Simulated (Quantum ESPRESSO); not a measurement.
# Phonon transport in ZnS (F-43m) with pw.x and phono3py, part 2 of 5

Wanted: κ(T) of ZnS with its sensitivity to mesh, solver and scattering.

Measurements to reproduce:
- thermal conductivity 27 W/m/K near room temperature (given in “Combining the AFLOW GIBBS and Elastic Libraries to efficiently and robustly screen thermo-mechanical properties of solids”, 2017, arXiv:1611.05714)

Quantum ESPRESSO 7.5; DFT LDA, scalar-relativistic, plane waves, GBRV ultrasoft pseudopotentials.

So far. Step 2 (A first coarse run): The start is under -5.2 GPa at this level and looks like an insulator or semiconductor on this mesh.

The database entry behind the starting cell differs from later determinations by our own check (about 0.1 % short), so it need not match the best structure at ambient conditions.

## (3) Relaxation

The vibrations must be taken about the equilibrium of this functional, not about the starting cell, so the structure is relaxed.

The input, relax.in:

```
&control
   calculation = 'vc-relax'
   prefix = 'x'
   outdir = './tmp'
   pseudo_dir = './pseudo'
   tprnfor = .true.
   tstress = .true.
   forc_conv_thr = 2.0d-05
   etot_conv_thr = 1.0d-07
   nstep = 40
/
&system
   ibrav = 0
   nat = 2
   ntyp = 2
   ecutwfc = 45.0
   ecutrho = 270.0
   occupations = 'fixed'
   nbnd = 15
/
&electrons
   conv_thr = 1.0d-11
   mixing_beta = 0.7
   electron_maxstep = 100
/
&ions
/
&cell
   press_conv_thr = 0.1
/
ATOMIC_SPECIES
 Zn     65.3800  Zn.upf
 S      32.0600  S.upf
CELL_PARAMETERS angstrom
     0.000000000    2.702000000    2.702000000
     2.702000000    0.000000000    2.702000000
     2.702000000    2.702000000    0.000000000
ATOMIC_POSITIONS crystal
 Zn     0.250000000   0.250000000   0.250000000
 S      0.000000000   0.000000000   0.000000000
K_POINTS automatic
 10 10 10 0 0 0
```

On the command line:

```sh
> OMP_NUM_THREADS=1 mpirun -n 8 pw.x -nk 8 -in relax.in > relax.out
```

The program printed:

```text
[banner, memory and clock lines left out]
Program PWSCF v.7.5

     Message from routine setup:
     using ibrav=0 with symmetry is DISCOURAGED, use correct ibrav instead

     G-vector sticks info

     bravais-lattice index     =            0
     lattice parameter (alat)  =       7.2210  a.u.
     unit-cell volume          =     266.2457 (a.u.)^3
     number of atoms/cell      =            2
     number of atomic types    =            2
     number of electrons       =        26.00
     number of Kohn-Sham states=           15
     kinetic-energy cutoff     =      45.0000  Ry
     charge density cutoff     =     270.0000  Ry
     scf convergence threshold =      1.0E-11
     mixing beta               =       0.7000
     number of iterations used =            8  plain     mixing
     energy convergence thresh.=      1.0E-07
     force convergence thresh. =      2.0E-05
     press convergence thresh. =      1.0E-01
     Exchange-correlation=  SLA  PZ   NOGX NOGC
                           (   1   1   0   0   0   0   0)
     nstep                     =           40

     celldm(1)=   7.221031  celldm(2)=   0.000000  celldm(3)=   0.000000
     celldm(4)=   0.000000  celldm(5)=   0.000000  celldm(6)=   0.000000

     crystal axes: (cart. coord. in units of alat)
               a(1) = (   0.000000   0.707107   0.707107 )
               a(2) = (   0.707107   0.000000   0.707107 )
               a(3) = (   0.707107   0.707107   0.000000 )

     reciprocal axes: (cart. coord. in units 2 pi/alat)
               b(1) = ( -0.707107  0.707107  0.707107 )
               b(2) = (  0.707107 -0.707107  0.707107 )
               b(3) = (  0.707107  0.707107 -0.707107 )

     PseudoPot. # 1 for Zn read from file:
     ./pseudo/Zn.upf
     Pseudo is Ultrasoft, Zval = 20.0
     Using radial grid of  943 points,  6 beta functions with:
                l(1) =   0
                l(2) =   0
                l(3) =   1
                l(4) =   1
                l(5) =   2
                l(6) =   2
     Q(r) pseudized with  8 coefficients,  rinner =    1.100   1.100   1.100
                                                       1.100   1.100

     PseudoPot. # 2 for S  read from file:
     ./pseudo/S.upf
     Pseudo is Ultrasoft + core correction, Zval =  6.0
     Using radial grid of  907 points,  6 beta functions with:
                l(1) =   0
                l(2) =   0
                l(3) =   1
                l(4) =   1
                l(5) =   2
                l(6) =   2
     Q(r) pseudized with  8 coefficients,  rinner =    1.300   1.300   1.300
                                                       1.300   1.300

     atomic species   valence    mass     pseudopotential
     Zn               20.00    65.38000     Zn( 1.00)
     S                 6.00    32.06000     S ( 1.00)

     24 Sym. Ops. (no inversion) found

   Cartesian axes

     site n.     atom                  positions (alat units)
         1        Zn     tau(   1) = (   0.3535534   0.3535534   0.3535534  )
         2        S      tau(   2) = (   0.0000000   0.0000000   0.0000000  )

     number of k points=    47
                       cart. coord. in units 2pi/alat
        k(    1) = (   0.0000000   0.0000000   0.0000000), wk =   0.0020000
        k(    2) = (   0.0707107   0.0707107  -0.0707107), wk =   0.0160000
        k(    3) = (   0.1414214   0.1414214  -0.1414214), wk =   0.0160000
        k(    4) = (   0.2121320   0.2121320  -0.2121320), wk =   0.0160000
        k(    5) = (   0.2828427   0.2828427  -0.2828427), wk =   0.0160000
        k(    6) = (  -0.3535534  -0.3535534   0.3535534), wk =   0.0080000
        k(    7) = (   0.1414214  -0.0000000   0.0000000), wk =   0.0120000
        k(    8) = (   0.2121320   0.0707107  -0.0707107), wk =   0.0480000
        k(    9) = (   0.2828427   0.1414214  -0.1414214), wk =   0.0480000
        k(   10) = (   0.3535534   0.2121320  -0.2121320), wk =   0.0480000
        k(   11) = (  -0.2828427  -0.4242641   0.4242641), wk =   0.0480000
        k(   12) = (  -0.2121320  -0.3535534   0.3535534), wk =   0.0480000
        k(   13) = (  -0.1414214  -0.2828427   0.2828427), wk =   0.0480000
        k(   14) = (  -0.0707107  -0.2121320   0.2121320), wk =   0.0480000
        k(   15) = (   0.0000000  -0.1414214   0.1414214), wk =   0.0240000
        k(   16) = (   0.2828427  -0.0000000   0.0000000), wk =   0.0120000
[...]
Dense  grid:    19891 G-vectors     FFT dimensions: (  40,  40,  40)

     Smooth grid:    10969 G-vectors     FFT dimensions: (  32,  32,  32)

     Initial potential from superposition of free atoms

     starting charge      25.9999, renormalised to      26.0000
     Starting wfcs are   17 randomized atomic wfcs

     per-process dynamical memory:    29.4 Mb

     Self-consistent Calculation

     iteration #  1     ecut=    45.00 Ry     beta= 0.70
     Davidson diagonalization with overlap
     ethr =  1.00E-02,  avg # of iterations =  3.6

     Threshold (ethr) on eigenvalues was too large:
     Diagonalizing with lowered threshold

     Davidson diagonalization with overlap
     ethr =  3.67E-04,  avg # of iterations =  2.5

     total energy              =    -485.40670067 Ry
     estimated scf accuracy    <       0.09705397 Ry

     iteration #  2     ecut=    45.00 Ry     beta= 0.70
     Davidson diagonalization with overlap
     ethr =  3.73E-04,  avg # of iterations =  2.3

     total energy              =    -485.42998097 Ry
     estimated scf accuracy    <       0.08725509 Ry

     iteration #  3     ecut=    45.00 Ry     beta= 0.70
     Davidson diagonalization with overlap
     ethr =  3.36E-04,  avg # of iterations =  2.0

     total energy              =    -485.44814293 Ry
     estimated scf accuracy    <       0.00243811 Ry

     iteration #  4     ecut=    45.00 Ry     beta= 0.70
     Davidson diagonalization with overlap
     ethr =  9.38E-06,  avg # of iterations =  4.1

     total energy              =    -485.44889902 Ry
     estimated scf accuracy    <       0.00020690 Ry

     iteration #  5     ecut=    45.00 Ry     beta= 0.70
     Davidson diagonalization with overlap
     ethr =  7.96E-07,  avg # of iterations =  2.8

     total energy              =    -485.44891958 Ry
     estimated scf accuracy    <       0.00001517 Ry

     iteration #  6     ecut=    45.00 Ry     beta= 0.70
     Davidson diagonalization with overlap
     ethr =  5.84E-08,  avg # of iterations =  3.9

     total energy              =    -485.44892565 Ry
     estimated scf accuracy    <       0.00000012 Ry

     iteration #  7     ecut=    45.00 Ry     beta= 0.70
[...]
S                 6.00    32.06000     S ( 1.00)

     24 Sym. Ops. (no inversion) found

   Cartesian axes

     site n.     atom                  positions (alat units)
         1        Zn     tau(   1) = (   0.3462468   0.3462468   0.3462468  )
         2        S      tau(   2) = (  -0.0000000  -0.0000000   0.0000000  )

     number of k points=    47
                       cart. coord. in units 2pi/alat
[...]
k(   40) = (   0.0000000  -0.2888113   0.4332170), wk =   0.0480000
        k(   41) = (  -0.1444057  -0.5776227   0.7220283), wk =   0.0480000
        k(   42) = (  -0.0722028  -0.5054198   0.6498255), wk =   0.0960000
        k(   43) = (  -0.0000000  -0.4332170   0.5776227), wk =   0.0480000
        k(   44) = (  -0.7220283   0.1444057   0.0000000), wk =   0.0240000
        k(   45) = (  -0.1444057  -0.4332170   0.7220283), wk =   0.0480000
        k(   46) = (  -0.0722028  -0.3610142   0.6498255), wk =   0.0480000
        k(   47) = (  -0.7220283   0.2888113   0.0000000), wk =   0.0240000

     Dense  grid:    18883 G-vectors     FFT dimensions: (  40,  40,  40)

     Smooth grid:    10177 G-vectors     FFT dimensions: (  32,  32,  32)

     Initial potential from superposition of free atoms

     starting charge      25.9999, renormalised to      26.0000
     Starting wfcs are   17 randomized atomic wfcs

     per-process dynamical memory:    33.5 Mb

     Self-consistent Calculation

[...]
c_bands:  1 eigenvalues not converged
     c_bands:  1 eigenvalues not converged
     c_bands:  1 eigenvalues not converged
[...]
total energy              =    -485.45124377 Ry
[...]
iteration #  5     ecut=    45.00 Ry     beta= 0.70
     Davidson diagonalization with overlap
     ethr =  6.61E-07,  avg # of iterations =  2.2

     total energy              =    -485.45126306 Ry
     estimated scf accuracy    <       0.00001240 Ry

     iteration #  6     ecut=    45.00 Ry     beta= 0.70
     Davidson diagonalization with overlap
     ethr =  4.77E-08,  avg # of iterations =  3.6

     total energy              =    -485.45126755 Ry
     estimated scf accuracy    <       0.00000010 Ry

     iteration #  7     ecut=    45.00 Ry     beta= 0.70
     Davidson diagonalization with overlap
     ethr =  3.96E-10,  avg # of iterations =  5.8

     total energy              =    -485.45126771 Ry
     estimated scf accuracy    <       0.00000004 Ry

     iteration #  8     ecut=    45.00 Ry     beta= 0.70
     Davidson diagonalization with overlap
     ethr =  1.64E-10,  avg # of iterations =  2.0

     total energy              =    -485.45126772 Ry
     estimated scf accuracy    <          2.7E-10 Ry

     iteration #  9     ecut=    45.00 Ry     beta= 0.70
     Davidson diagonalization with overlap
     ethr =  1.05E-12,  avg # of iterations =  6.9

     total energy              =    -485.45126772 Ry
     estimated scf accuracy    <          4.2E-11 Ry

     iteration # 10     ecut=    45.00 Ry     beta= 0.70
     Davidson diagonalization with overlap
     ethr =  1.62E-13,  avg # of iterations =  2.6

     total energy              =    -485.45126772 Ry
     estimated scf accuracy    <          7.8E-12 Ry

     iteration # 11     ecut=    45.00 Ry     beta= 0.70
     Davidson diagonalization with overlap
     ethr =  1.00E-13,  avg # of iterations =  1.0

     total energy              =    -485.45126772 Ry
     estimated scf accuracy    <          9.3E-13 Ry

     iteration # 12     ecut=    45.00 Ry     beta= 0.70
     Davidson diagonalization with overlap
     ethr =  1.00E-13,  avg # of iterations =  1.0

     End of self-consistent calculation

          k = 0.0000 0.0000 0.0000 (  1243 PWs)   bands (ev):

[...]
k = 0.2888 0.1444-0.1444 (  1291 PWs)   bands (ev):

[...]
k = 0.3610 0.2166-0.2166 (  1270 PWs)   bands (ev):

[...]
k = 0.0000-0.1444 0.1444 (  1283 PWs)   bands (ev):

[...]
k = 0.2888 0.0000-0.0000 (  1295 PWs)   bands (ev):

[...]
k = 0.3610 0.0722-0.0722 (  1288 PWs)   bands (ev):

[...]
k = 0.4332 0.1444-0.1444 (  1270 PWs)   bands (ev):

[...]
k = 0.0000-0.2888 0.2888 (  1289 PWs)   bands (ev):

[...]
k = 0.4332-0.0000 0.0000 (  1283 PWs)   bands (ev):

[...]
k = 0.5054 0.0722-0.0722 (  1274 PWs)   bands (ev):

[...]
k = 0.5776 0.0000-0.0000 (  1262 PWs)   bands (ev):

[...]
k = 0.2888 0.1444 0.0000 (  1288 PWs)   bands (ev):

[...]
k = 0.3610 0.2166-0.0722 (  1283 PWs)   bands (ev):

[...]
k = 0.4332 0.1444 0.0000 (  1282 PWs)   bands (ev):

[...]
k =-0.2166-0.5054 0.6498 (  1274 PWs)   bands (ev):

[...]
k =-0.1444-0.4332 0.5776 (  1271 PWs)   bands (ev):

[...]
k =-0.0722-0.3610 0.5054 (  1272 PWs)   bands (ev):

[...]
k = 0.0000-0.2888 0.4332 (  1275 PWs)   bands (ev):

  -116.9414 -71.5737 -71.5737 -71.5736  -5.1352   0.7588   0.7886   0.9290
     1.1913   1.2652   3.1277   4.5862   6.0634  12.5680  13.3614

          k =-0.1444-0.5776 0.7220 (  1273 PWs)   bands (ev):

  -116.9413 -71.5737 -71.5737 -71.5737  -4.9180   0.6105   0.9318   0.9870
     1.2589   1.3271   2.8886   4.7793   5.0459  11.2630  11.9757

          k =-0.0722-0.5054 0.6498 (  1268 PWs)   bands (ev):

  -116.9413 -71.5737 -71.5737 -71.5736  -4.8057   0.6871   0.9454   1.0439
     1.2336   1.5309   2.4788   4.2261   4.9708  11.5902  12.7912

          k =-0.0000-0.4332 0.5776 (  1273 PWs)   bands (ev):

  -116.9413 -71.5737 -71.5737 -71.5737  -4.8163   0.7407   0.9177   1.1152
     1.1900   1.5849   2.3745   3.8915   5.2400  11.9397  13.7446

          k =-0.7220 0.1444 0.0000 (  1280 PWs)   bands (ev):

  -116.9414 -71.5738 -71.5737 -71.5737  -4.7682   0.6147   0.9893   1.0296
     1.2606   1.5164   2.4378   4.6569   4.6922  11.0526  11.8208

          k =-0.1444-0.4332 0.7220 (  1277 PWs)   bands (ev):

  -116.9413 -71.5738 -71.5737 -71.5737  -4.8690   0.7477   0.8808   1.0604
     1.2085   1.4495   2.6135   4.2188   5.0805  12.6637  13.1245

          k =-0.0722-0.3610 0.6498 (  1264 PWs)   bands (ev):

  -116.9413 -71.5737 -71.5737 -71.5736  -4.8022   0.7633   0.9118   1.1362
     1.1481   1.6112   2.3756   4.0740   4.8521  12.7880  13.4329

          k =-0.7220 0.2888 0.0000 (  1266 PWs)   bands (ev):

  -116.9413 -71.5737 -71.5737 -71.5737  -4.7643   0.7376   0.9529   1.0784
     1.1879   1.6458   2.3961   4.3098   4.4022  12.4682  13.1414

     highest occupied, lowest unoccupied level (ev):     7.3799    9.5082

!    total energy              =    -485.45126772 Ry
     estimated scf accuracy    <          3.5E-14 Ry

     The total energy is the sum of the following terms:
     one-electron contribution =    -446.91335553 Ry
     hartree contribution      =     230.61816846 Ry
     xc contribution           =     -50.03231781 Ry
     ewald contribution        =    -219.12376284 Ry

     convergence has been achieved in  12 iterations

     Forces acting on atoms (cartesian axes, Ry/au):

     atom    1 type  1   force =    -0.00000000   -0.00000000    0.00000000
     atom    2 type  2   force =     0.00000000    0.00000000   -0.00000000

     Total force =     0.000000     Total SCF correction =     0.000000

     Computing stress (Cartesian axis) and pressure

          total   stress  (Ry/bohr**3)                   (kbar)     P=        0.65
   0.00000439   0.00000000   0.00000000            0.65        0.00        0.00
   0.00000000   0.00000439  -0.00000000            0.00        0.65       -0.00
   0.00000000   0.00000000   0.00000439            0.00        0.00        0.65

     XML data file, charge density, pseudopotentials, collected wavefunctions
```

Run time: 14 s. Hardware: 8 MPI ranks of Arm Neoverse V2, shared host.

Relaxation path:

| step | energy less that of the first step (eV) | largest force (eV/Å) | volume (Å³) |
| --- | --- | --- | --- |
| 1 | 0.0000 | 0.0000 | 39.45 |
| 2 | -0.0230 | 0.0000 | 38.51 |
| 3 | -0.0373 | 0.0000 | 37.12 |
| 4 | -0.0373 | 0.0000 | 37.05 |
| 5 | -0.0373 | 0.0000 | 37.06 |
| 6 | -0.0319 | 0.0000 | 37.06 |

| conventional cell, symmetrised | before | after | change |
| --- | --- | --- | --- |
| a (Å) | 5.404 | 5.292 | -2.1 % |
| b (Å) | 5.404 | 5.292 | -2.1 % |
| c (Å) | 5.404 | 5.292 | -2.1 % |
| volume (Å³/atom) | 19.73 | 18.53 | -6.1 % |

Final coordinates:

```cif
data_structure
_symmetry_space_group_name_H-M 'P 1'
_symmetry_Int_Tables_number 1
_cell_length_a 3.7422
_cell_length_b 3.7422
_cell_length_c 3.7422
_cell_angle_alpha 60.000
_cell_angle_beta 60.000
_cell_angle_gamma 60.000
_cell_volume 37.06
loop_
_atom_site_label
_atom_site_type_symbol
_atom_site_fract_x
_atom_site_fract_y
_atom_site_fract_z
_atom_site_occupancy
Zn1 Zn 0.25000 0.25000 0.25000 1
S2 S 0.00000 0.00000 0.00000 1
```

Numbers from this step:

```
volume per atom   : 18.53 Å³
pressure          : 0.065 GPa
gap on the k-mesh : 2.128 eV
```

After the last step pw.x solved the final cell once more on a basis chosen for it, which moves the energy without moving the atoms.

[end of part 2 of 5]

[Logs are printed without paths, hosts, clocks, repeated set-up lines and the standing remarks that a program may print on its own settings, such as how far it seeks lower states.]

[Hosts, paths, dates, database ids (printed as entryN), source tags and the programs' standing remarks are cut or masked in the printed files.]

[A step with changed settings may run another functional than the one named; its input shows which.]

[Of the runs on displaced cells, only some may be shown.]
